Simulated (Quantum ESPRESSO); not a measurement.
# Magnetic state of FeO2 from several starts, part 2 of 2

A self-consistent run ends on one state, which hangs on the start. Several orders of FeO2 are started in Quantum ESPRESSO and their energies compared.

Quantum ESPRESSO 7.5; PBE with U = 4.5 eV on Fe d (ortho-atomic projectors); plane waves with GBRV 1.5 PBE potentials, no spin-orbit coupling.

So far, absolute magnetization (μB): step 2 (start 1: ferro ++) 8.49.

## (3) Run 2, typed as antiferro +−

Input file pw.py:

```python
from ase import Atoms
from ase.calculators.espresso import Espresso, EspressoProfile

atoms = Atoms(['Fe', 'Fe', 'O', 'O', 'O', 'O'],
    cell=[[4.609413, 0.0, 0.0],
         [0.0, 4.609413, 0.0],
         [0.0, 0.0, 2.977108]],
    scaled_positions=[[0.0, 0.0, 0.0],
         [0.5, 0.5, 0.5],
         [0.809456, 0.190544, 0.5],
         [0.309456, 0.309456, 0.0],
         [0.690544, 0.690544, 0.0],
         [0.190544, 0.809456, 0.5]],
    pbc=True,
    magmoms=[4.0, -4.0, 0.0, 0.0, 0.0, 0.0])
input_data = {
    'control': {'calculation': 'scf', 'prefix': 'pwscf', 'outdir': './tmp', 'disk_io': 'nowf'},
    'system': {'ecutwfc': 40.0, 'ecutrho': 280.0, 'nbnd': 38, 'occupations': 'smearing', 'smearing': 'fd', 'degauss': 0.00734986, 'nspin': 2},
    'electrons': {'conv_thr': 1.2e-08, 'electron_maxstep': 150, 'mixing_beta': 0.3},
}
atoms.calc = Espresso(
    profile=EspressoProfile(command='mpirun -n 2 pw.x -nk 2', pseudo_dir='pseudo'),
    pseudopotentials={'O': 'o_pbe_v1.2.uspp.F.UPF', 'Fe': 'fe_pbe_v1.5.uspp.F.UPF'},
    input_data=input_data,
    kpts=(8, 8, 8),
    koffset=(0, 0, 0),
    additional_cards=['HUBBARD {ortho-atomic}', 'U Fe-3d 4.5000', 'U Fe1-3d 4.5000'])
energy = atoms.get_potential_energy(force_consistent=True)
print(f'free energy: {energy:.6f} eV')
print('site moments (muB):', atoms.get_magnetic_moments().round(3))
```

Started as:

```sh
$ OMP_NUM_THREADS=1 python3 pw.py > pw.log
```

What it wrote:

```text
[banner, memory and clock lines left out]
AssertionError
(pw.x finished, but the reader of ASE stopped at the Hubbard occupations in its output; the numbers below come from pw.x itself.)

--- espresso.pwo ---
Program PWSCF v.7.5 starts

Warning: card &CELL ignored
Warning: card &FCP ignored
Warning: card &RISM ignored

     Message from routine setup:
     using ibrav=0 with symmetry is DISCOURAGED, use correct ibrav instead

     bravais-lattice index     =            0
     lattice parameter (alat)  =       8.7105  a.u.
     unit-cell volume          =     426.8570 (a.u.)^3
     number of atoms/cell      =            6
     number of atomic types    =            3
     number of electrons       =        56.00
     number of Kohn-Sham states=           38
     kinetic-energy cutoff     =      40.0000  Ry
     charge density cutoff     =     280.0000  Ry
     scf convergence threshold =      1.2E-08
     mixing beta               =       0.3000
     number of iterations used =            8  plain     mixing
     Exchange-correlation= SLA  PW   PBE  PBE
                           (   1   4   3   4   0   0   0)
     Hubbard projectors: ortho-atomic
     Hubbard parameters of DFT+U (Dudarev formulation) in eV:
     U(Fe-3d) =  4.5000
     U(Fe1-3d) =  4.5000

     Internal variables: lda_plus_u =T, lda_plus_u_kind = 0

     Internal variables: orbital_resolved =F, hub_pot_fix =F, apply_U = F

     celldm(1)=   8.710528  celldm(2)=   0.000000  celldm(3)=   0.000000
     celldm(4)=   0.000000  celldm(5)=   0.000000  celldm(6)=   0.000000

     crystal axes: (cart. coord. in units of alat)
               a(1) = (   1.000000   0.000000   0.000000 )
               a(2) = (   0.000000   1.000000   0.000000 )
               a(3) = (   0.000000   0.000000   0.645876 )

     reciprocal axes: (cart. coord. in units 2 pi/alat)
               b(1) = (  1.000000  0.000000  0.000000 )
               b(2) = (  0.000000  1.000000  0.000000 )
               b(3) = (  0.000000  0.000000  1.548285 )

     PseudoPot. # 1 for Fe read from file:
     fe_pbe_v1.5.uspp.F.UPF
     Pseudo is Ultrasoft + core correction, Zval = 16.0

     PseudoPot. # 2 for Fe read from file:
     fe_pbe_v1.5.uspp.F.UPF
     Pseudo is Ultrasoft + core correction, Zval = 16.0

     PseudoPot. # 3 for O  read from file:
     o_pbe_v1.2.uspp.F.UPF
     Pseudo is Ultrasoft + core correction, Zval =  6.0

     atomic species   valence    mass     pseudopotential
     Fe               16.00    55.84500     Fe( 1.00)
     Fe1              16.00    55.84500     Fe( 1.00)
     O                 6.00    15.99900     O ( 1.00)

     Starting magnetic structure
     atomic species   magnetization
     Fe              0.250
     Fe1            -0.250
     O               0.000

      8 Sym. Ops., with inversion, found

   Cartesian axes

     site n.     atom                  positions (alat units)
         1        Fe     tau(   1) = (   0.0000000   0.0000000   0.0000000  )
         2        Fe1    tau(   2) = (   0.5000000   0.5000000   0.3229379  )
         3        O      tau(   3) = (   0.8094560   0.1905440   0.3229379  )
         4        O      tau(   4) = (   0.3094560   0.3094560   0.0000000  )
         5        O      tau(   5) = (   0.6905440   0.6905440   0.0000000  )
         6        O      tau(   6) = (   0.1905440   0.8094560   0.3229379  )

     number of k points=   105  Fermi-Dirac smearing, width (Ry)=  0.0073

     Number of k-points >= 100: set verbosity='high' to print them.

     Dense  grid:    33673 G-vectors     FFT dimensions: (  48,  48,  30)

     Smooth grid:    14627 G-vectors     FFT dimensions: (  36,  36,  24)

     Check: negative core charge=   -0.000035
     Generating pointlists ...
     new r_m :   0.1735 (alat units)  1.5112 (a.u.) for type    1
     new r_m :   0.1735 (alat units)  1.5112 (a.u.) for type    2
     new r_m :   0.1735 (alat units)  1.5112 (a.u.) for type    3

     Initial potential from superposition of free atoms

     starting charge      54.0000, renormalised to      56.0000

     STARTING HUBBARD OCCUPATIONS:

     =================== HUBBARD OCCUPATIONS ===================
     ------------------------ ATOM    1 ------------------------
     Tr[ns(  1)] (up, down, total) =   5.00000  0.00000  5.00000
     Atomic magnetic moment for atom   1 =   5.00000
     [... lines left out ...]
     ------------------------ ATOM    2 ------------------------
     Tr[ns(  2)] (up, down, total) =   0.00000  5.00000  5.00000
     Atomic magnetic moment for atom   2 =  -5.00000
     [... lines left out ...]
     Number of occupied Hubbard levels =   10.0000

     Atomic wfc used for Hubbard projectors are orthogonalized

     Starting wfcs are   42 randomized atomic wfcs

     Self-consistent Calculation

     iteration #  1     ecut=    40.00 Ry     beta= 0.30
     Davidson diagonalization with overlap
     ethr =  1.00E-02,  avg # of iterations =  3.1

     =================== HUBBARD OCCUPATIONS ===================
     ------------------------ ATOM    1 ------------------------
     Tr[ns(  1)] (up, down, total) =   4.41229  0.32918  4.74147
     Atomic magnetic moment for atom   1 =   4.08311
     [... lines left out ...]
     ------------------------ ATOM    2 ------------------------
     Tr[ns(  2)] (up, down, total) =   0.32919  4.41202  4.74120
     Atomic magnetic moment for atom   2 =  -4.08283
     [... lines left out ...]
     Number of occupied Hubbard levels =    9.4827

     total energy              =    -628.57912248 Ry
     estimated scf accuracy    <       3.10868746 Ry

     total magnetization       =     0.00 Bohr mag/cell
     absolute magnetization    =     8.46 Bohr mag/cell

     iteration #  2     ecut=    40.00 Ry     beta= 0.30
     Davidson diagonalization with overlap
     ethr =  5.55E-03,  avg # of iterations =  2.0

     total energy              =    -629.02670599 Ry
     estimated scf accuracy    <       2.32612715 Ry

     total magnetization       =     0.00 Bohr mag/cell
     absolute magnetization    =     6.83 Bohr mag/cell

     [... further iterations left out ...]

     iteration # 13     ecut=    40.00 Ry     beta= 0.30
     Davidson diagonalization with overlap
     ethr =  1.97E-10,  avg # of iterations =  2.0

     total energy              =    -629.42196503 Ry
     estimated scf accuracy    <       0.00000002 Ry

     total magnetization       =     0.00 Bohr mag/cell
     absolute magnetization    =     8.31 Bohr mag/cell

     iteration # 14     ecut=    40.00 Ry     beta= 0.30
     Davidson diagonalization with overlap
     ethr =  4.06E-11,  avg # of iterations =  1.9

     Magnetic moment per site  (integrated on atomic sphere of radius R)
     atom   1 (R=0.173)  charge= 12.8346  magn=  3.5790
     atom   2 (R=0.173)  charge= 12.8346  magn= -3.5790
     atom   3 (R=0.173)  charge=  5.2886  magn=  0.0105
     atom   4 (R=0.173)  charge=  5.2886  magn= -0.0105
     atom   5 (R=0.173)  charge=  5.2886  magn= -0.0105
     atom   6 (R=0.173)  charge=  5.2886  magn=  0.0105

     End of self-consistent calculation

     =================== HUBBARD OCCUPATIONS ===================
     ------------------------ ATOM    1 ------------------------
     Tr[ns(  1)] (up, down, total) =   4.79677  0.90803  5.70480
     Atomic magnetic moment for atom   1 =   3.88875
     [... lines left out ...]
     ------------------------ ATOM    2 ------------------------
     Tr[ns(  2)] (up, down, total) =   0.90805  4.79676  5.70481
     Atomic magnetic moment for atom   2 =  -3.88871
     [... lines left out ...]
     Number of occupied Hubbard levels =   11.4096

     Number of k-points >= 100: set verbosity='high' to print the bands.

     the Fermi energy is     8.0291 ev

!    total energy              =    -629.42196508 Ry
     estimated scf accuracy    <          4.5E-09 Ry
     smearing contrib. (-TS)   =      -0.00951841 Ry
     internal energy E=F+TS    =    -629.41244666 Ry

     The total energy is F=E-TS. E is the sum of the following terms:
     one-electron contribution =    -369.14569392 Ry
     hartree contribution      =     208.63076587 Ry
     xc contribution           =     -87.23844675 Ry
     ewald contribution        =    -381.94862358 Ry
     Hubbard energy            =       0.28955172 Ry

     total magnetization       =     0.00 Bohr mag/cell
     absolute magnetization    =     8.31 Bohr mag/cell

     convergence has been achieved in  14 iterations
```

Elapsed: 2.5 min, on 2 MPI ranks of Arm Neoverse V1, shared host; peak memory 0.61 GiB.

Spin moment in the atom's sphere by atom:

```tsv
atom	spin moment in the atom's sphere (μB)
Fe1	3.58
Fe2	-3.58
O3	0.01
O4	-0.01
O5	-0.01
O6	0.01
```

This step gave:

```yaml
smearing_term_ts: 0.1295 eV
magnetization: 0 μB
absolute_magnetization: 8.309 μB
final_state: antiferromagnetic
```

## (4) Start 3: no spin polarisation

Input file pw.py:

```python
from ase import Atoms
from ase.calculators.espresso import Espresso, EspressoProfile

atoms = Atoms(['Fe', 'Fe', 'O', 'O', 'O', 'O'],
    cell=[[4.609413, 0.0, 0.0],
         [0.0, 4.609413, 0.0],
         [0.0, 0.0, 2.977108]],
    scaled_positions=[[0.0, 0.0, 0.0],
         [0.5, 0.5, 0.5],
         [0.809456, 0.190544, 0.5],
         [0.309456, 0.309456, 0.0],
         [0.690544, 0.690544, 0.0],
         [0.190544, 0.809456, 0.5]],
    pbc=True)
input_data = {
    'control': {'calculation': 'scf', 'prefix': 'pwscf', 'outdir': './tmp', 'disk_io': 'nowf'},
    'system': {'ecutwfc': 40.0, 'ecutrho': 280.0, 'nbnd': 38, 'occupations': 'smearing', 'smearing': 'fd', 'degauss': 0.00734986},
    'electrons': {'conv_thr': 1.2e-08, 'electron_maxstep': 150, 'mixing_beta': 0.3},
}
atoms.calc = Espresso(
    profile=EspressoProfile(command='mpirun -n 2 pw.x -nk 2', pseudo_dir='pseudo'),
    pseudopotentials={'O': 'o_pbe_v1.2.uspp.F.UPF', 'Fe': 'fe_pbe_v1.5.uspp.F.UPF'},
    input_data=input_data,
    kpts=(8, 8, 8),
    koffset=(0, 0, 0),
    additional_cards=['HUBBARD {ortho-atomic}', 'U Fe-3d 4.5000'])
energy = atoms.get_potential_energy(force_consistent=True)
print(f'free energy: {energy:.6f} eV')
```

Started as:

```sh
$ OMP_NUM_THREADS=1 python3 pw.py > pw.log
```

What it wrote:

```text
     [... lines left out ...]
AssertionError: ((2, 0), 75)
(pw.x finished, but the reader of ASE stopped at the Hubbard occupations in its output; the numbers below come from pw.x itself.)
--- espresso.pwo ---
Program PWSCF v.7.5 starts
     [... lines left out ...]
     number of atoms/cell      =            6
     [... lines left out ...]
     number of electrons       =        56.00
     number of Kohn-Sham states=           38
     kinetic-energy cutoff     =      40.0000  Ry
     charge density cutoff     =     280.0000  Ry
     scf convergence threshold =      1.2E-08
     [... lines left out ...]
     16 Sym. Ops., with inversion, found ( 8 have fractional translation)
     [... lines left out ...]
     number of k points=    75  Fermi-Dirac smearing, width (Ry)=  0.0073
     [... lines left out ...]
     iteration # 18     ecut=    40.00 Ry     beta= 0.30
     [... lines left out ...]
     Tr[ns(  1)] =   6.08833
     [... lines left out ...]
     Tr[ns(  2)] =   6.08833
     [... lines left out ...]
     the Fermi energy is     7.5632 ev
!    total energy              =    -629.15209157 Ry
     estimated scf accuracy    <          2.5E-09 Ry
     smearing contrib. (-TS)   =      -0.00695881 Ry
     [... lines left out ...]
     convergence has been achieved in  18 iterations
```

It took 70 s on 2 MPI ranks; peak memory 0.45 GiB.

Numbers from this step:

- smearing term TS: 0.09468 eV
- final state: non-magnetic (no spin polarisation)

## (5) The states side by side

An order is kept where moments of 0.15 μB or more survive with the typed signs; meshes match where a doubled cell samples the same k points as the first cell.

Orders:

```tsv
start	final state	typed order kept	energy over the lowest (meV a seeded atom)	largest site moment (μB)	net moment (μB a cell of the first run)	mesh matched	CPU time (s)
ferro ++	ferromagnetic	yes	0	3.62	8.049	yes	212.9
antiferro +-	antiferromagnetic	yes	95.76	3.579	0	yes	300.8
no spin polarisation	non-magnetic	-	1932	0	0	yes	139.4
```

## (6) Occupations of the corrected shells in the lowest state

Occupations of the Hubbard shells:

```tsv
block	type	shell	spin	electrons	occupation numbers
1	Fe	3d	up	4.795	0.875 0.929 0.995 0.997 0.999
1	Fe	3d	down	0.8697	0.060 0.124 0.132 0.245 0.308
2	Fe	3d	up	4.795	0.875 0.929 0.995 0.997 0.999
2	Fe	3d	down	0.8697	0.060 0.124 0.132 0.245 0.308
```

## (7) Summary of results

* lowest state found: ferromagnetic (from ferro ++)
* largest site moment: 3.62 μB
* next state with moments: antiferromagnetic, 95.8 meV a seeded atom higher
* state without moments (under the same U): 1932 meV a seeded atom higher

Under a U the spinless run pays the Hubbard penalty of a partly filled shell, so its energy overstates what forming the moments gains. The smearing terms TS of the orders run from 27 to 65 meV a seeded atom, so the differences would change at a smaller width: an order with a larger TS is lowered more by the smearing. This is the lowest of 3 collinear or spinless starts, no proof of the ground state. Energies are free energies at an electronic temperature of 1160 K, which lowers moments and differences where the moments are itinerant. The smearing term is large for its width, so states at the Fermi level are partly filled: at this level the cell is a metal or has a gap of a few widths at most.

[Logs and program files are shortened in this print: banners, set-up blocks, solver, clock and traceback lines can be left out without a mark of their own.]

[Logs are printed without paths, hosts, clocks, repeated set-up lines and the standing remarks that a program may print on its own settings, such as how far it seeks lower states.]

[Hosts, paths, dates, database ids (printed as entryN), source tags and the programs' standing remarks are cut or masked in the printed files.]

[Where a cell is said to come from a database of computed structures, the database is the Materials Project.]
